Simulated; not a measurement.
# How well the gap of LiBH4 (Ama2) can be computed, part 3 of 3

Wanted: the gap of LiBH4 (Ama2) by functionals, hybrids and G0W0, carried to the basis limit, with what remains uncertain.

Density functionals, hybrids, G0W0, plane waves, PAW. Known limits of the many-body steps: not at the basis limit; coarse k mesh.

So far. Step 11 (G0W0, 2×4×4 mesh, 194 empty bands, screening to 90 eV): Against the run with 2×4×4 mesh, 68 empty bands, screening to 45 eV, the gap moves by +0.26 eV.

In doubt: masses and optical values from hybrid runs of this build are listed as unsure (steps 13, 16), which bears on the screening that GW takes from such a start.

**12. G0W0, 2×4×4 mesh, 419 empty bands, screening to 150 eV**

Level of this step: G0W0 on PBE, plane waves, PAW.

File input.yaml:

```yaml
crystal:
  lattice:
    - [6.395167, 0.0, 0.0]
    - [0.0, 2.815843, 2.789496]
    - [0.0, -2.815843, 2.789496]
  atoms:
    - { symbol: Li, position: [0.5, 0.005481, 0.005481] }
    - { symbol: Li, position: [0.0, 0.005481, 0.005481] }
    - { symbol: B, position: [0.75, 0.514749, 0.981264] }
    - { symbol: B, position: [0.25, 0.981264, 0.514749] }
    - { symbol: H, position: [0.594836, 0.52733, 0.163225] }
    - { symbol: H, position: [0.405164, 0.163225, 0.52733] }
    - { symbol: H, position: [0.905164, 0.52733, 0.163225] }
    - { symbol: H, position: [0.094836, 0.163225, 0.52733] }
    - { symbol: H, position: [0.75, 0.738911, 0.773245] }
    - { symbol: H, position: [0.25, 0.773245, 0.738911] }
    - { symbol: H, position: [0.75, 0.256414, 0.810946] }
    - { symbol: H, position: [0.25, 0.810946, 0.256414] }
kpoints:
  mp_grid: { grid: [2, 4, 4] }
hamiltonian:
  xc: pbe
scf:
  occupations: { method: fixed }
gw:
  n_empty_bands: 419
  ecut_chi: 150.0
  qp_bands: [v4, c4]
  qp_kpoints: band_edges
  screening: { model: contour_deformation }
```

Run with:

```console
$ dft run input.yaml --threads 3 --pin off --max-ram 64512MiB --backend cuda --events-out ev --progress --plain --runs-dir out --devices 1 --max-vram 24GiB  # rebuilt from the run's record
```

Numbers of over 12 decimals in the logs are rounded to 6 here.

The log of the run:

```text
GPUs: using 1 of 1 available (devices: 1).
[...]
GPU FFT provider: cuFFT
GPU libraries: cuBLAS 13.8.2, cuFFT 12.4.0, cuSOLVER 12.3.4
Crystal: 12 atoms, lattice volume = 100.465 Å³
Basis set: ecut = 420 eV, 1981 PW (Γ)
Bands: 22, of which v1, the nominal top of the filled ones, is band 10 counted from 1 (9 counted from 0)
Symmetry: 4 space group operations
[...]
k-points: 14 of 32 (time reversal used)
[...]
GPU buffer pool allocated for 32805 grid points (all kernels)
[...]
SCF iter   1: F=—  HF=-851.973997 eV  |F-HF|=—  |Δ(HF+E_count)|=         —  Δρ=1.08e-3  dr2=7.92e-4  ethr=1.77e-3  ⟨swp⟩=4.6  Hψ=1343  notcnv=0  defer=129
[...]
SCF iter   6: F=-851.974743 eV  HF=-851.974743 eV  |F-HF|=1.07e-9  |Δ(HF+E_count)|=   4.92e-8  Δρ=7.25e-7  dr2=3.76e-10  ethr=6.06e-11  ⟨swp⟩=6.4  Hψ=1622  notcnv=0
SCF 1 converged in 6 iterations: F = -851.974743 eV  dr2 = 3.76e-10
[...]
G₀W₀ screening: q 1/14
[... further progress lines ...]
[...]
SCF converged after 6 iterations
Free energy (F): -851.974743 eV
[...]
Internal energy: -851.974743 eV  (E = F + TS)
E sigma→0 (E₀):  -851.974743 eV
Fermi energy:    -2.101070 eV
[...]
--- Band table (eV; the first three rows and the last of 14) ---
  k-point 0: bands = [... 6 lower, -2.9118, -2.3305, -2.2564, -2.1805, 4.2108, 5.2121, 6.4673, 6.6497, ... 8 higher]
  k-point 1: bands = [... 6 lower, -3.1987, -2.5932, -2.5786, -2.1011, 4.8290, 5.9316, 6.3737, 7.0679, ... 8 higher]
  k-point 2: bands = [... 6 lower, -3.6539, -3.0313, -2.3852, -2.1128, 5.6223, 6.2153, 6.3263, 6.4707, ... 8 higher]
  k-point 13: bands = [... 6 lower, -3.5633, -3.5633, -3.0311, -3.0311, 4.1153, 4.1153, 6.6772, 6.6772, ... 8 higher]
[...]
bands read: the sum over 429 bands ends inside a degenerate multiplet in 4 slots, whose members it reads at an even weight; the widest, k=7: bands 429 to 430 (counted from 1) at 1/2 each
[...]
0     7     -2.9118   -16.9894     2.3640   -12.5489  0.7964    -5.0408    -4.9884  root
     0     8     -2.3305   -17.1758     2.1353   -13.0101  0.8017    -4.4059    -4.3609  root
     0     9     -2.2564   -17.1484     2.1041   -13.0458  0.8025    -4.2975    -4.2550  root
     0    10     -2.1805   -17.0884     2.0839   -13.0147  0.8028    -4.2124    -4.1704  root
     0    11      4.2108    -3.8435    -3.3069    -7.9814  0.8478     5.0470     5.0418  root
     0    12      5.2121    -4.8624    -3.5903    -9.3235  0.8371     6.0894     6.0829  root
     0    13      6.4673    -3.8837    -3.5718    -8.4711  0.8432     7.4917     7.4828  root
     0    14      6.6497    -3.5191    -3.6738    -8.3622  0.8424     7.8312     7.8190  root
     1     7     -3.1987   -16.9678     2.4170   -12.4621  0.7948    -5.3418    -5.2874  root
     1     8     -2.5932   -16.9682     2.1876   -12.7251  0.8009    -4.6964    -4.6486  root
     1     9     -2.5786   -16.9205     2.1941   -12.6970  0.8004    -4.6545    -4.6080  root
     1    10     -2.1011   -17.2190     2.0802   -13.1594  0.8025    -4.1217    -4.0804  root
     1    11      4.8290    -3.8625    -3.3545    -8.0397  0.8460     5.6572     5.6517  root
     1    12      5.9316    -4.6401    -3.6618    -9.2218  0.8343     6.8592     6.8515  root
     1    13      6.3737    -3.7566    -3.5808    -8.3840  0.8421     7.4299     7.4203  root
     1    14      7.0679    -4.0967    -3.6914    -8.8186  0.8345     8.1091     8.0984  root
     2     7     -3.6539   -16.4620     2.4971   -11.7989  0.7943    -5.8827    -5.8199  root
     2     8     -3.0313   -16.6737     2.2719   -12.3047  0.7992    -5.1815    -5.1285  root
     2     9     -2.3852   -17.1689     2.1901   -12.9572  0.8003    -4.4520    -4.4067  root
     2    10     -2.1128   -17.1744     2.0723   -13.1291  0.8025    -4.1270    -4.0859  root
     2    11      5.6223    -3.7155    -3.4145    -7.9719  0.8442     6.4704     6.4643  root
     2    12      6.2153    -4.2778    -3.5372    -8.7977  0.8391     7.2064     7.1980  root
     2    13      6.3263    -3.8579    -3.5828    -8.4075  0.8367     7.3021     7.2931  root
     2    14      6.4707    -4.2801    -3.7383    -9.1005  0.8343     7.5640     7.5528  root
[...]
13     7     -3.5633   -16.5920     2.5292   -11.9179  0.7927    -5.7701    -5.7082  root
    13     8     -3.5633   -16.5920     2.5292   -11.9179  0.7927    -5.7701    -5.7082  root
    13     9     -3.0311   -16.5430     2.2551   -12.2114  0.7995    -5.1593    -5.1076  root
    13    10     -3.0311   -16.5430     2.2551   -12.2114  0.7995    -5.1593    -5.1076  root
    13    11      4.1153    -3.7332    -3.1770    -7.6560  0.8485     4.8653     4.8611  root
    13    12      4.1153    -3.7332    -3.1770    -7.6560  0.8485     4.8653     4.8611  root
    13    13      6.6772    -3.6199    -3.5536    -8.0945  0.8407     7.6058     7.5982  root
    13    14      6.6772    -3.6199    -3.5536    -8.0945  0.8407     7.6058     7.5982  root
```

The job ended after 12 s (1 × NVIDIA H100 80GB HBM3 (shared by 3 runs) with 3 threads of AMD EPYC 7R13 (Zen 3), shared host; peak memory 1.6 GiB).

This step gave:

| Item | Value |
| --- | --- |
| bands summed | 429 |
| RPA ε∞ on this mesh (eigenvalues) | 2.405, 2.410, 2.411 |
| plane waves in the screening matrix | 409 |
| q-points in the mesh | 32 |
| G0W0 gap on the mesh | 8.097 eV |
| k of the valence top | 0, 0, 0.25 |
| k of the conduction bottom | 0, -0.5, -0.5 |
| starting gap on the mesh | 5.416 eV |
| Z at the valence top | 0.8025 |
| Z at the conduction bottom | 0.8537 |
| least direct G0W0 gap on the computed points | 8.982 eV |

Against the run with 2×4×4 mesh, 194 empty bands, screening to 90 eV, the gap moves by +0.19 eV.

Limits: finite bands, cutoff and mesh; coarse k mesh. v1 is the top filled band, c1 the lowest empty one. The levels before and after the correction (eV, zero at the valence-band top of each column):

|  | conduction bottom | valence top |
| --- | --- | --- |
| Kohn-Sham | 5.42 | 0.00 |
| G0W0 | 8.10 | 0.00 |

|  | level | occupation | energy (eV) |
| --- | --- | --- | --- |
| Kohn-Sham | (0 0 0.25) v3 | 2 | -0.492 |
| Kohn-Sham | (0 0 0.25) v2 | 2 | -0.478 |
| Kohn-Sham | (0 0 0.25) v1 | 2 | 0.000 |
| Kohn-Sham | (0 0 0.25) c1 | 0 | 6.930 |
| Kohn-Sham | (0 0 0.25) c2 | 0 | 8.033 |
| Kohn-Sham | (0 0 0.25) c3 | 0 | 8.475 |
| Kohn-Sham | (0 -0.5 -0.5) v3 | 2 | -1.155 |
| Kohn-Sham | (0 -0.5 -0.5) v2 | 2 | -1.081 |
| Kohn-Sham | (0 -0.5 -0.5) v1 | 2 | -0.789 |
| Kohn-Sham | (0 -0.5 -0.5) c1 | 0 | 5.416 |
| Kohn-Sham | (0 -0.5 -0.5) c2 | 0 | 5.673 |
| Kohn-Sham | (0 -0.5 -0.5) c3 | 0 | 7.013 |
| G0W0 | (0 0 0.25) v3 | 2 | -0.568 |
| G0W0 | (0 0 0.25) v2 | 2 | -0.528 |
| G0W0 | (0 0 0.25) v1 | 2 | 0.000 |
| G0W0 | (0 0 0.25) c1 | 0 | 9.732 |
| G0W0 | (0 0 0.25) c2 | 0 | 10.932 |
| G0W0 | (0 0 0.25) c3 | 0 | 11.501 |
| G0W0 | (0 -0.5 -0.5) v3 | 2 | -1.309 |
| G0W0 | (0 -0.5 -0.5) v2 | 2 | -1.215 |
| G0W0 | (0 -0.5 -0.5) v1 | 2 | -0.885 |
| G0W0 | (0 -0.5 -0.5) c1 | 0 | 8.097 |
| G0W0 | (0 -0.5 -0.5) c2 | 0 | 8.402 |
| G0W0 | (0 -0.5 -0.5) c3 | 0 | 9.840 |

How the two edges are built up, in eV (the quasiparticle level is the starting level plus Σx plus Σc less Vxc):

| run | edge | start | Σx | Σc | Vxc | Z | QP |
| --- | --- | --- | --- | --- | --- | --- | --- |
| 78 bands | valence top | -2.10 | -17.22 | 2.69 | -13.16 | 0.81 | -3.47 |
| 78 bands | conduction bottom | 3.31 | -3.34 | -2.93 | -7.14 | 0.85 | 4.18 |
| 204 bands | valence top | -2.10 | -17.22 | 2.32 | -13.16 | 0.80 | -3.85 |
| 204 bands | conduction bottom | 3.31 | -3.34 | -3.04 | -7.14 | 0.85 | 4.07 |
| 429 bands | valence top | -2.10 | -17.22 | 2.08 | -13.16 | 0.80 | -4.08 |
| 429 bands | conduction bottom | 3.31 | -3.34 | -3.09 | -7.14 | 0.85 | 4.02 |

**13. G0W0@HSE06, 2×4×4 mesh, 419 empty bands, screening to 150 eV**

One-shot GW remembers its start. Another functional's orbitals and levels show by how much.

This step: G0W0 on HSE06, plane waves, PAW.

input.yaml: that of step 12 with these lines changed.

```diff
@@ -21,3 +21,3 @@
 hamiltonian:
-  xc: pbe
+  xc: hse06
 scf:
```

The log of the run:

```text
GPUs: using 1 of 1 available (devices: 1).
[...]
GPU FFT provider: cuFFT
GPU libraries: cuBLAS 13.8.2, cuFFT 12.4.0, cuSOLVER 12.3.4
Crystal: 12 atoms, lattice volume = 100.465 Å³
Basis set: ecut = 420 eV, 1981 PW (Γ)
Bands: 22, of which v1, the nominal top of the filled ones, is band 10 counted from 1 (9 counted from 0)
Symmetry: 4 space group operations
[...]
k-points: 14 of 32 (time reversal used)
[...]
0    13      6.9193    -3.7573    -3.3103    -7.8707  0.8645     7.7267     7.7225  root
     0    14      7.1793    -3.4293    -3.3946    -7.7333  0.8636     8.0941     8.0886  root
[...]
13    11      4.4407    -3.5300    -2.9757    -7.1177  0.8692     5.0549     5.0528  root
    13    12      4.4407    -3.5300    -2.9757    -7.1177  0.8692     5.0549     5.0528  root
    13    13      7.1217    -3.4546    -3.2913    -7.4535  0.8625     7.8326     7.8292  root
    13    14      7.1217    -3.4546    -3.2913    -7.4535  0.8625     7.8326     7.8292  root
[key lines of the parts left out:]
Free energy (F): -852.734629 eV
Fermi energy:    -2.994424 eV
```

The job ended after 43 s (1 × NVIDIA H100 80GB HBM3 (shared by 3 runs) with 3 threads; peak memory 1.9 GiB; 51 s of CPU time).

Numbers from this step:

```
bands summed                                 : 429
RPA ε∞ on this mesh (eigenvalues)            : 2.192, 2.198, 2.198
plane waves in the screening matrix          : 409
G0W0 gap on the mesh                         : 8.667 eV
k of the valence top                         : 0, 0, 0.25
k of the conduction bottom                   : 0, -0.5, -0.5
starting gap on the mesh                     : 6.607 eV
least direct G0W0 gap on the computed points : 9.585 eV
```

Against the run with 2×4×4 mesh, 419 empty bands, screening to 150 eV on PBE, the gap moves by +0.57 eV, while the start moved by +1.19 eV.

**14. G0W0@PBE, 2×4×4 mesh, 419 empty bands, screening to 150 eV, plasmon pole**

A plasmon pole stands in for the full frequency dependence of the screening; this run shows what that costs in accuracy.

This step: G0W0 on PBE, plane waves, PAW.

input.yaml: that of step 13 with these lines changed.

```diff
@@ -21,3 +21,3 @@
 hamiltonian:
-  xc: hse06
+  xc: pbe
 scf:
@@ -29,2 +29,2 @@
   qp_kpoints: band_edges
-  screening: { model: contour_deformation }
+  screening: { model: godby_needs }
```

The log of the run:

```text
GPUs: using 1 of 1 available (devices: 1).
[...]
GPU FFT provider: cuFFT
GPU libraries: cuBLAS 13.8.2, cuFFT 12.4.0, cuSOLVER 12.3.4
Crystal: 12 atoms, lattice volume = 100.465 Å³
Basis set: ecut = 420 eV, 1981 PW (Γ)
Bands: 22, of which v1, the nominal top of the filled ones, is band 10 counted from 1 (9 counted from 0)
Symmetry: 4 space group operations
[...]
k-points: 14 of 32 (time reversal used)
[...]
0    14      6.6497    -3.5191    -3.6224    -8.3622  0.8455     7.8808     7.8704  root
[...]
13    11      4.1153    -3.7332    -3.1373    -7.6560  0.8506     4.9045     4.9007  root
    13    12      4.1153    -3.7332    -3.1373    -7.6560  0.8506     4.9045     4.9007  root
    13    13      6.6772    -3.6199    -3.5041    -8.0945  0.8442     7.6544     7.6477  root
    13    14      6.6772    -3.6199    -3.5041    -8.0945  0.8442     7.6544     7.6477  root
[key lines of the parts left out:]
SCF converged after 6 iterations
Free energy (F): -851.974743 eV
Fermi energy:    -2.101070 eV
```

The job ended after 20 s (1 × NVIDIA H100 80GB HBM3 (shared by 3 runs) with 3 threads; peak memory 2.2 GiB).

This step gave:

* bands summed: 429
* plasmon-pole fit frequency: 16.57 eV
* RPA ε∞ on this mesh (eigenvalues): 2.405, 2.410, 2.411
* plane waves in the screening matrix: 409
* G0W0 gap on the mesh: 8.045 eV
* k of the valence top: 0, 0, 0.25
* k of the conduction bottom: 0, -0.5, -0.5
* starting gap on the mesh: 5.416 eV
* least direct G0W0 gap on the computed points: 8.950 eV

Against the run with 2×4×4 mesh, 419 empty bands, screening to 150 eV, the gap moves by −0.05 eV.

**15. G0W0@PBE, 2×4×4 mesh, 621 empty bands, screening to 195 eV, hard PAW files**

Other atomic data (hard PAW) test the pseudisation: the cutoff goes from 420 to 800 eV, with the same valence electrons. Bands and screening cutoff change too, so the step is no clean test of the files.

input.yaml: that of step 14 with these lines changed.

```diff
@@ -22,2 +22,3 @@
   xc: pbe
+  pseudopotentials: { kind: paw, source: dft }
 scf:
@@ -25,6 +26,6 @@
 gw:
-  n_empty_bands: 419
-  ecut_chi: 150.0
+  n_empty_bands: 621
+  ecut_chi: 195.0
   qp_bands: [v4, c4]
   qp_kpoints: band_edges
-  screening: { model: godby_needs }
+  screening: { model: contour_deformation }
```

The log of the run:

```text
GPUs: using 1 of 1 available (devices: 1).
[...]
GPU FFT provider: cuFFT
GPU libraries: cuBLAS 13.8.2, cuFFT 12.4.0, cuSOLVER 12.3.4
Crystal: 12 atoms, lattice volume = 100.465 Å³
Basis set: ecut = 800 eV, 5153 PW (Γ)
Bands: 22, of which v1, the nominal top of the filled ones, is band 10 counted from 1 (9 counted from 0)
Symmetry: 4 space group operations
[...]
k-points: 14 of 32 (time reversal used)
[...]
0    14      6.6029    -3.5165    -3.7026    -8.3609  0.8423     7.7565     7.7448  root
[...]
13    11      4.0694    -3.7322    -3.2041    -7.6558  0.8484     4.7929     4.7890  root
    13    12      4.0694    -3.7322    -3.2041    -7.6558  0.8484     4.7929     4.7890  root
    13    13      6.6317    -3.6182    -3.5848    -8.0935  0.8406     7.5292     7.5221  root
    13    14      6.6317    -3.6182    -3.5848    -8.0935  0.8406     7.5292     7.5221  root
[key lines of the parts left out:]
SCF converged after 7 iterations
Free energy (F): -851.961544 eV
Fermi energy:    -2.146868 eV
```

It took 18 s on 1 × NVIDIA H100 80GB HBM3 (shared by 3 runs) with 3 threads; peak memory 2.7 GiB; 33 s of CPU time.

Numbers from this step:

```yaml
bands_summed: 631
rpa_eps_infinity_on_this_mesh_eigenvalues: 2.405, 2.409, 2.411
plane_waves_in_the_screening_matrix: 635
g0w0_gap_on_the_mesh: 8.157 eV
k_of_the_valence_top: 0, 0, 0.25
k_of_the_conduction_bottom: 0, -0.5, -0.5
starting_gap_on_the_mesh: 5.416 eV
least_direct_g0w0_gap_on_the_computed_points: 9.033 eV
```

Against the run with 2×4×4 mesh, 419 empty bands, screening to 150 eV, the gap moves by +0.06 eV.

**16. G0W0@PBE0, 2×4×4 mesh, 419 empty bands, screening to 150 eV**

This step: G0W0 on PBE0, plane waves, PAW.

input.yaml: that of step 15 with these lines changed.

```diff
@@ -21,4 +21,3 @@
 hamiltonian:
-  xc: pbe
-  pseudopotentials: { kind: paw, source: dft }
+  xc: pbe0
 scf:
@@ -26,4 +25,4 @@
 gw:
-  n_empty_bands: 621
-  ecut_chi: 195.0
+  n_empty_bands: 419
+  ecut_chi: 150.0
   qp_bands: [v4, c4]
```

The log of the run:

```text
GPUs: using 1 of 1 available (devices: 1).
[...]
GPU FFT provider: cuFFT
GPU libraries: cuBLAS 13.8.2, cuFFT 12.4.0, cuSOLVER 12.3.4
Crystal: 12 atoms, lattice volume = 100.465 Å³
Basis set: ecut = 420 eV, 1981 PW (Γ)
Bands: 22, of which v1, the nominal top of the filled ones, is band 10 counted from 1 (9 counted from 0)
Symmetry: 4 space group operations
[...]
k-points: 14 of 32 (time reversal used)
[...]
0    13      7.2798    -3.7490    -3.2016    -7.4974  0.8724     7.8282     7.8266  root
     0    14      7.5454    -3.4247    -3.2816    -7.3597  0.8716     8.2012     8.1987  root
[...]
13    11      4.7885    -3.5176    -2.8801    -6.7536  0.8770     5.1450     5.1444  root
    13    12      4.7885    -3.5176    -2.8801    -6.7536  0.8770     5.1450     5.1444  root
    13    13      7.4796    -3.4441    -3.1818    -7.0803  0.8707     7.9352     7.9340  root
    13    14      7.4796    -3.4441    -3.1818    -7.0803  0.8707     7.9352     7.9340  root
[key lines of the parts left out:]
Free energy (F): -852.944079 eV
Fermi energy:    -3.392285 eV
```

Wall time 30 s (1 × NVIDIA H100 80GB HBM3 (shared by 3 runs) with 3 threads); peak memory 1.9 GiB.

Numbers from this step:

```
bands summed                                 : 429
RPA ε∞ on this mesh (eigenvalues)            : 2.123, 2.128, 2.129
plane waves in the screening matrix          : 409
G0W0 gap on the mesh                         : 8.883 eV
k of the valence top                         : 0, 0, 0.25
k of the conduction bottom                   : 0, -0.5, -0.5
starting gap on the mesh                     : 7.344 eV
least direct G0W0 gap on the computed points : 9.813 eV
```

Against the run with 2×4×4 mesh, 419 empty bands, screening to 150 eV on HSE06, the gap moves by +0.22 eV, while the start moved by +0.74 eV.

**17. The ladder**

Times are wall times on 1 × NVIDIA H100 80GB HBM3 (shared by 3 runs) with 3 threads of AMD EPYC 7R13 (Zen 3), shared host, good to a factor of about two. G0W0 rows are gaps on the mesh, lowered by the amount that the mesh misses the start's edges, a rough step that assumes the same correction there.

| level | gap (eV) | least direct gap (eV) | time |
| --- | --- | --- | --- |
| PBE | 5.41 | 6.21 | 3.2 s |
| LDA | 4.96 | 5.80 | 2.6 s |
| PBEsol | 5.16 | 5.98 | 2.4 s |
| r2SCAN | 5.79 | 6.62 | 2.7 s |
| HSE06 | 6.60 | 7.47 | 12 s |
| PBE0 | 7.33 | 8.22 | 21 s |
| DDH-PBE0 | 8.41 | 9.33 | 13 s |
| G0W0@PBE (68 empty bands) | 7.64 | - | 9.1 s |
| G0W0@PBE (194 empty bands) | 7.90 | - | 12 s |
| G0W0@PBE (419 empty bands) | 8.09 | - | 12 s |
| G0W0@HSE06 (419 empty bands) | 8.66 | - | 43 s |
| G0W0@PBE (419 empty bands, plasmon pole) | 8.04 | - | 20 s |
| G0W0@PBE (621 empty bands, hard PAW) | 8.15 | - | 18 s |
| G0W0@PBE0 (419 empty bands) | 8.87 | - | 30 s |

**18. Adding up the best estimate**

| term | eV | running total (eV) |
| --- | --- | --- |
| G0W0 on the mesh, top rung | 8.097 | 8.097 |
| to the limit, by a line in one over the bands through the two top rungs | +0.169 | 8.266 |
| band edges off the mesh | −0.008 | 8.258 |

Changes that are not added in, each against a run with equal bands and cutoff:

| change | eV |
| --- | --- |
| start HSE06 | +0.57 |
| plasmon pole in place of full frequency | −0.05 |
| start PBE0 | +0.79 |

**19. What came out**

```yaml
pbe_gap: 5.41 eV, indirect
hse06: 6.60 eV
pbe0: 7.33 eV
ddh_pbe0: 8.41 eV
g0w0_top_rung_on_the_mesh: 8.10 eV
best_estimate_g0w0_pbe: 8.26 eV
gw_settings_of_the_top_rung: 2×4×4 mesh, 419 empty bands, screening to 150 eV
known_limits: one-shot GW, static lattice; one k mesh, untested; coarse k mesh
```

The best estimate for G0W0@PBE is 8.26 eV, indirect by PBE, against 5.41 eV at the start. The pair of rungs below gives a limit −0.19 eV away. On hard PAW files with 631 bands the gap on the mesh is 8.16 eV, against a limit of 8.27 eV on default PAW files; that run is itself short of its own limit, so the pair doesn't isolate the files. Of the changes left open the largest, +0.79 eV, comes from starting at PBE0. Among the functionals DDH-PBE0 comes nearest: +0.15 eV from the estimate. The RPA ε∞ on the GW mesh averages 2.4 against 2.6 from perturbation theory, which takes a denser mesh of its own and holds the xc response as well. All runs took 3.5 min, 68 % of it in G0W0. The 2×4×4 mesh is coarse for this cell (its supercell is 13 Å along the shortest edge). The RPA ε∞ on it, from the PBE start, is 2.41; such meshes misread the long-range screening, most where the gap is narrow.

[Paths, hosts, dates, memory and timing lines, banners, echoed tables and standing remarks are left out of the program output.]

[Logs are printed without paths, hosts, clocks, repeated set-up lines and the standing remarks that a program may print on its own settings, such as how far it seeks lower states.]

[Runs of the session that timed out or met a known fault of the program may be left out.]

[Cells called generated may have been cut or substituted from an entry of the Crystallography Open Database or the Materials Project.]

[Hosts, paths, dates, database ids (printed as entryN), source tags and the programs' standing remarks are cut or masked in the printed files.]
